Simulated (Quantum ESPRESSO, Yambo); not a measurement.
# Quasiparticle gap of MgSe (Fm-3m) in Yambo, part 2 of 3

How does a plane-wave GW calculation on MgSe (Fm-3m) run from the first input to the gap?

Quantum ESPRESSO 7.5 and Yambo 5.3.0; PBE and many-body steps on it, plane waves. Known limits of the many-body steps: not at the basis limit; exchange with frozen shells missing; no spin-orbit coupling; coarse k mesh.

So far. Step 2 (Ground state): The gap is indirect, with the least direct gap 0.78 eV higher. Step 3 (Bands along the symmetry lines): The gap is 1.812 eV, as in the run before at this level.

The database entry behind the starting cell differs from later determinations by our own check (0.1 to 0.3 % short, probably kX units), so it need not match the best structure at ambient conditions.

**4. Empty states on the mesh, 4×4×4 mesh, 119 bands**

Level of this step: DFT, PBE, plane waves, norm-conserving pseudopotentials (Quantum ESPRESSO).

The sums over transitions need many empty states on a uniform mesh; this step solves for them.

pw.in reads:

```
&control
  calculation = 'nscf'
  prefix = 'x'
  outdir = 'o'
  pseudo_dir = 'pseudo'
/
&system
  ibrav = 0
  nat = 2
  ntyp = 2
  ecutwfc = 78.0
  nbnd = 119
  force_symmorphic = .true.
/
&electrons
  conv_thr = 1e-9
  electron_maxstep = 80
  diago_full_acc = .true.
  diago_thr_init = 5e-6
/
ATOMIC_SPECIES
  Mg 24.305 Mg.upf
  Se 78.971 Se.upf
CELL_PARAMETERS angstrom
  -0.0000000000 2.7255000000 2.7255000000
  2.7255000000 -0.0000000000 2.7255000000
  2.7255000000 2.7255000000 -0.0000000000
ATOMIC_POSITIONS crystal
  Mg 0.0000000000 0.0000000000 0.0000000000
  Se 0.5000000000 0.5000000000 0.5000000000
K_POINTS automatic
  4 4 4 0 0 0
```

Run with:

```sh
$ OMP_NUM_THREADS=1 mpirun -n 4 pw.x -nk 4 -in pw.in > pw.out
```

Log:

```text
[banner, memory and clock lines left out]
Program PWSCF v.7.5 starts

     Atomic positions and unit cell read from directory:
     o/x.save/

     Message from routine setup:
     using ibrav=0 with symmetry is DISCOURAGED, use correct ibrav instead

     G-vector sticks info

     bravais-lattice index     =            0
     lattice parameter (alat)  =       7.2838  a.u.
     unit-cell volume          =     273.2531 (a.u.)^3
     number of atoms/cell      =            2
     number of atomic types    =            2
     number of electrons       =        26.00
     number of Kohn-Sham states=          119
     kinetic-energy cutoff     =      78.0000  Ry
     charge density cutoff     =     312.0000  Ry
     Exchange-correlation= PBE
                           (   1   4   3   4   0   0   0)

     celldm(1)=   7.283834  celldm(2)=   0.000000  celldm(3)=   0.000000
     celldm(4)=   0.000000  celldm(5)=   0.000000  celldm(6)=   0.000000

     crystal axes: (cart. coord. in units of alat)
               a(1) = (  -0.000000   0.707107   0.707107 )
               a(2) = (   0.707107  -0.000000   0.707107 )
               a(3) = (   0.707107   0.707107  -0.000000 )

     reciprocal axes: (cart. coord. in units 2 pi/alat)
               b(1) = ( -0.707107  0.707107  0.707107 )
               b(2) = (  0.707107 -0.707107  0.707107 )
               b(3) = (  0.707107  0.707107 -0.707107 )
     Pseudo is Norm-conserving, Zval = 10.0
     Generated using ONCVPSP code by D. R. Hamann
     Using radial grid of 1510 points,  4 beta functions with:
     Pseudo is Norm-conserving + core correction, Zval = 16.0
     Generated using ONCVPSP code by D. R. Hamann
     Using radial grid of 1214 points,  6 beta functions with:
     Mg               10.00    24.30500     Mg( 1.00)
     Se               16.00    78.97100     Se( 1.00)

     48 Sym. Ops., with inversion, found

   Cartesian axes

     site n.     atom                  positions (alat units)
         1        Mg     tau(   1) = (   0.0000000   0.0000000   0.0000000  )
         2        Se     tau(   2) = (   0.7071068   0.7071068   0.7071068  )

     number of k points=     8
                       cart. coord. in units 2pi/alat
        k(    1) = (   0.0000000   0.0000000   0.0000000), wk =   0.0312500
        k(    2) = (   0.1767767   0.1767767  -0.1767767), wk =   0.2500000
        k(    3) = (  -0.3535534  -0.3535534   0.3535534), wk =   0.1250000
[...]
k(    7) = (  -0.7071068   0.0000000   0.0000000), wk =   0.0937500
        k(    8) = (  -0.7071068   0.3535534   0.0000000), wk =   0.1875000

     Dense  grid:    25509 G-vectors     FFT dimensions: (  45,  45,  45)

     The potential is recalculated from file :
     o/x.save/charge-density

     Starting wfcs are   14 randomized atomic wfcs +  105 random wfcs

     Band Structure Calculation

     End of band structure calculation

          k = 0.0000 0.0000 0.0000 (  3143 PWs)   bands (ev):

   -67.3288 -38.2050 -38.2050 -38.1971 -38.1971 -38.1971 -34.0804 -34.0804
   -34.0804  -4.8695   8.0759   8.0759   8.0759  10.6721  15.5275  15.5275
    15.5275  18.1229  18.1229  19.0693  19.3511  19.3511  19.3511  26.2107
[...]
[... 3 further rows ...]
[...]
99.7435 100.5787 100.5787 100.5787 101.3871 104.3210 104.3210

          k = 0.1768 0.1768-0.1768 (  3176 PWs)   bands (ev):

[...]
[... 3 further rows ...]
[...]
105.2653 105.3585 105.3585 108.2840 108.2840 109.0283 109.9412

          k =-0.3536-0.3536 0.3536 (  3178 PWs)   bands (ev):

[...]
72.5251  72.9168  74.5907  75.0001  75.0001  77.3495  79.2978  83.2788
     [... 3 further rows ...]
   101.8062 101.8062 103.2310 103.5953 103.6512 103.6512 103.9606 103.9606
   104.0457 104.9906 104.9906 107.9252 108.2961 108.6050 108.6050

          k = 0.3536 0.0000 0.0000 (  3178 PWs)   bands (ev):

     [... further k-points ...]

     highest occupied, lowest unoccupied level (ev):     8.0759    9.8883

     XML data file, pseudopotentials, collected wavefunctions
```

It took 6.2 s on 4 MPI ranks of Arm Neoverse V2, shared host; peak memory 0.33 GiB.

This step gave:

```
gap                                                           : 1.812 eV
k of the valence top                                          : 0, 0, 0
k of the conduction bottom                                    : 0, -0.5, -0.5
least direct gap                                              : 2.596 eV
k points computed                                             : 8
lowest point of the top converged band, above the valence top : 96.2451 eV
```

On this mesh the gap is 1.812 eV.

**5. Conversion and set-up**

This step: Yambo 5.3.0; conversion and set-up on PBE, plane waves, norm-conserving pseudopotentials.

The states are converted to the many-body program's format and the q mesh is built.

Run with:

```sh
$ (cd o/x.save; p2y > p2y.log; mv SAVE ../..); yambo > setup.log
```

Log:

```text
 Yambo, version 5.3.0

 [02] CORE Variables Setup
 =========================

  [02.01] Unit cells
  ==================

  Cell kind             :  FCC
  Atoms in the cell     :  Mg  Se
  number of Mg atoms    :  1
  number of Se atoms    :  1

  List of atomic masses
  Mass of Mg    :  24.30500
  Mass of Se    :  78.97100

  List of atomic coordinates    : [cc]
  Mg1       :  0.000000  0.000000  0.000000  order 1
  Se1       :  5.150449  5.150449  5.150449  order 2

  Alat factors          :  5.150449  5.150449  5.150449 [a.u.]
  Direct lattice volume :  273.2531 [a.u.]
  Direct lattice vectors:  A[ 1 ]  A[ 2 ]  A[ 3 ]
   A[ 1 ]: -0.000000  1.000000  1.000000  [iru]
  -0.000000  5.150449  5.150449  [cc]
   A[ 2 ]:  1.000000 -0.000000  1.000000  [iru]
   5.150449 -0.000000  5.150449  [cc]
   A[ 3 ]:  1.000000  1.000000 -0.000000  [iru]
   5.150449  5.150449 -0.000000  [cc]

  Recip. lattice volume :  0.907767 [a.u.]
  Recip. lattice vectors:  B[ 1 ]  B[ 2 ]  B[ 3 ]
   B[ 1 ]: -0.500000  0.500000  0.500000  [iku]
  -0.609965  0.609965  0.609965  [cc]
   B[ 2 ]:  0.500000 -0.500000  0.500000  [iku]
   0.609965 -0.609965  0.609965  [cc]
   B[ 3 ]:  0.500000  0.500000 -0.500000  [iku]
   0.609965  0.609965 -0.609965  [cc]

  [02.02] Symmetries
  ==================

  Inversion symmetry    : yes
  Spatial inversion     : yes
  Inversion index       :  25
  K-space Time-reversal : no
  Magnetic symmetries   : no
  Group table correct   : yes
  Symmetries units      :  [cc]

   [S  1]:   1.0000     -0.22680E-16 -0.22680E-16 -0.22680E-16   1.0000      0.22680E-16  0.22680E-16  0.22680E-16   1.0000
   [S  2]:  -1.0000      0.22680E-16 -0.22680E-16  0.22680E-16  -1.0000      0.22680E-16 -0.22680E-16 -0.22680E-16   1.0000
   [S  3]:  -1.0000     -0.22680E-16  0.22680E-16  0.22680E-16   1.0000     -0.22680E-16 -0.22680E-16  0.22680E-16  -1.0000
[...]
[... 36 further rows ...]
   [S 47]: -0.22680E-16   1.0000      0.22680E-16  0.22680E-16 -0.22680E-16  -1.0000       1.0000      0.22680E-16 -0.22680E-16
   [S 48]: -0.22680E-16  -1.0000     -0.22680E-16  0.22680E-16  0.22680E-16   1.0000       1.0000     -0.22680E-16  0.22680E-16

  [02.03] Reciprocal space
  ========================

  nG shells         :  282
  nG charge         :  25509
  nG WFs            :   3821
  nC WFs            :   3218
  G-vecs. in first 28 shells:  [ Number ]
     1    9   15   27   51   59   65   89  113
    137   169   181   229   259   283   307   331   339
    387   411   459   531   537   561   609   645   701
    725
  ...
  Shell energy in first 28 shells:  [ mHa ]
    0.00000      558.086      744.114      1488.23      2046.31      2232.34      2976.46      3534.54      3720.57
    4464.69      5022.77      5952.91      6511.00      6697.03      7441.14      7999.23      8185.26      8929.37
[...]
K/Q-points units:
  rlu = crystal or reduced units; cc = cartesian coordinates; iku = interal k-units

  K [1]          [rlu]:  0.000000  0.000000  0.000000
         WF components:  3143
  K [2]          [rlu]: -0.79674E-17 -0.79674E-17  0.25000
         WF components:   3176
  K [3]          [rlu]:  0.15935E-16  0.15935E-16 -0.50000
         WF components:   3178
  K [4]          [rlu]:  0.22051E-17  0.25000      0.25000
         WF components:   3178
  K [5]          [rlu]:  0.23902E-16  0.25000     -0.50000
         WF components:   3176
  [... 2 further k-points ...]
  K [8]          [rlu]:  0.250000 -0.500000 -0.250000
         WF components:   3188

  [02.05] Energies & Occupations
  ==============================

  [X] === General ===
  [X] Electronic Temperature                        :  0.000000  0.000000 [eV K]
  [X] Bosonic    Temperature                        :  0.000000  0.000000 [eV K]
  [X] Finite Temperature mode                       : no
  [X] El. density                                   :  0.64210E+24 [cm-3]
  [X] Fermi Level                                   :  8.075910 [eV]

  [X] === Gaps and Widths ===
  [X] Conduction Band Min                           :  1.812413 [eV]
  [X] Valence Band Max                              :  0.000000 [eV]
  [X] Filled Bands                                  :  13
  [X] Empty Bands                                   :   14  119
  [X] Direct Gap                                    :  2.596227 [eV]
  [X] Direct Gap localized at k                     :  1
  [X] Indirect Gap                                  :  1.812413 [eV]
  [X] Indirect Gap between kpts                     :   1   7
  [X] Last valence band width                       :  2.548684 [eV]
  [X] 1st conduction band width                     :  3.008191 [eV]

  E @ K [1]:  [eV]
  -75.40471 -46.28095 -46.28095 -46.27302 -46.27302 -46.27302 -42.15635 -42.15635
   -42.156      -12.945     -0.91487E-10 -0.58929E-10   0.0000       2.5962       7.4516       7.4516
    7.45158  10.04696  10.04696  10.99342  11.27522  11.27522  11.27522  18.13478
[...]
occ @ K [1]
[...]
E @ K [2]:  [eV]
[...]
occ @ K [2]
[...]
E @ K [3]:  [eV]
[...]
occ @ K [3]
[...]
E @ K [4]:  [eV]
[...]
occ @ K [4]
[...]
E @ K [5]:  [eV]
[...]
occ @ K [5]
[...]
[... 2 further k-points ...]
  E @ K [8]:  [eV]
[...]
occ @ K [8]
[...]
0.000000  0.000000  0.000000  0.000000  0.000000  0.000000  0.000000  0.000000
   0.000000  0.000000  0.000000  0.000000  0.000000  0.000000  0.000000  0.000000

 [03] Transferred momenta grid and indexing
 ==========================================

 IBZ Q-points                                      :   8
 BZ  Q-points                                      :   64

 K/Q-points units:
 rlu = crystal or reduced units; cc = cartesian coordinates; iku = interal k-units

 Q [1]          [rlu]:  0.000000  0.000000  0.000000
 Q [2]          [rlu]: -0.29636E-17 -0.29636E-17  0.25000
 Q [3]          [rlu]:  0.59272E-17  0.59272E-17 -0.50000
[...]
Q [7]          [rlu]: -0.44101E-17 -0.50000     -0.50000
 Q [8]          [rlu]:  0.250000 -0.500000 -0.250000

  [03.01] X indexes
  =================

   [03.01.01] Sigma indexes
   ========================

 [06] Game Over & Game summary
```

[end of part 2 of 3]

[Paths, hosts, dates, memory and timing lines, banners, echoed tables and standing remarks are left out of the program output.]

[Logs are printed without paths, hosts, clocks, repeated set-up lines and the standing remarks that a program may print on its own settings, such as how far it seeks lower states.]

[Runs of the session that timed out or met a known fault of the program may be left out.]

[Hosts, paths, dates, database ids (printed as entryN), source tags and the programs' standing remarks are cut or masked in the printed files.]
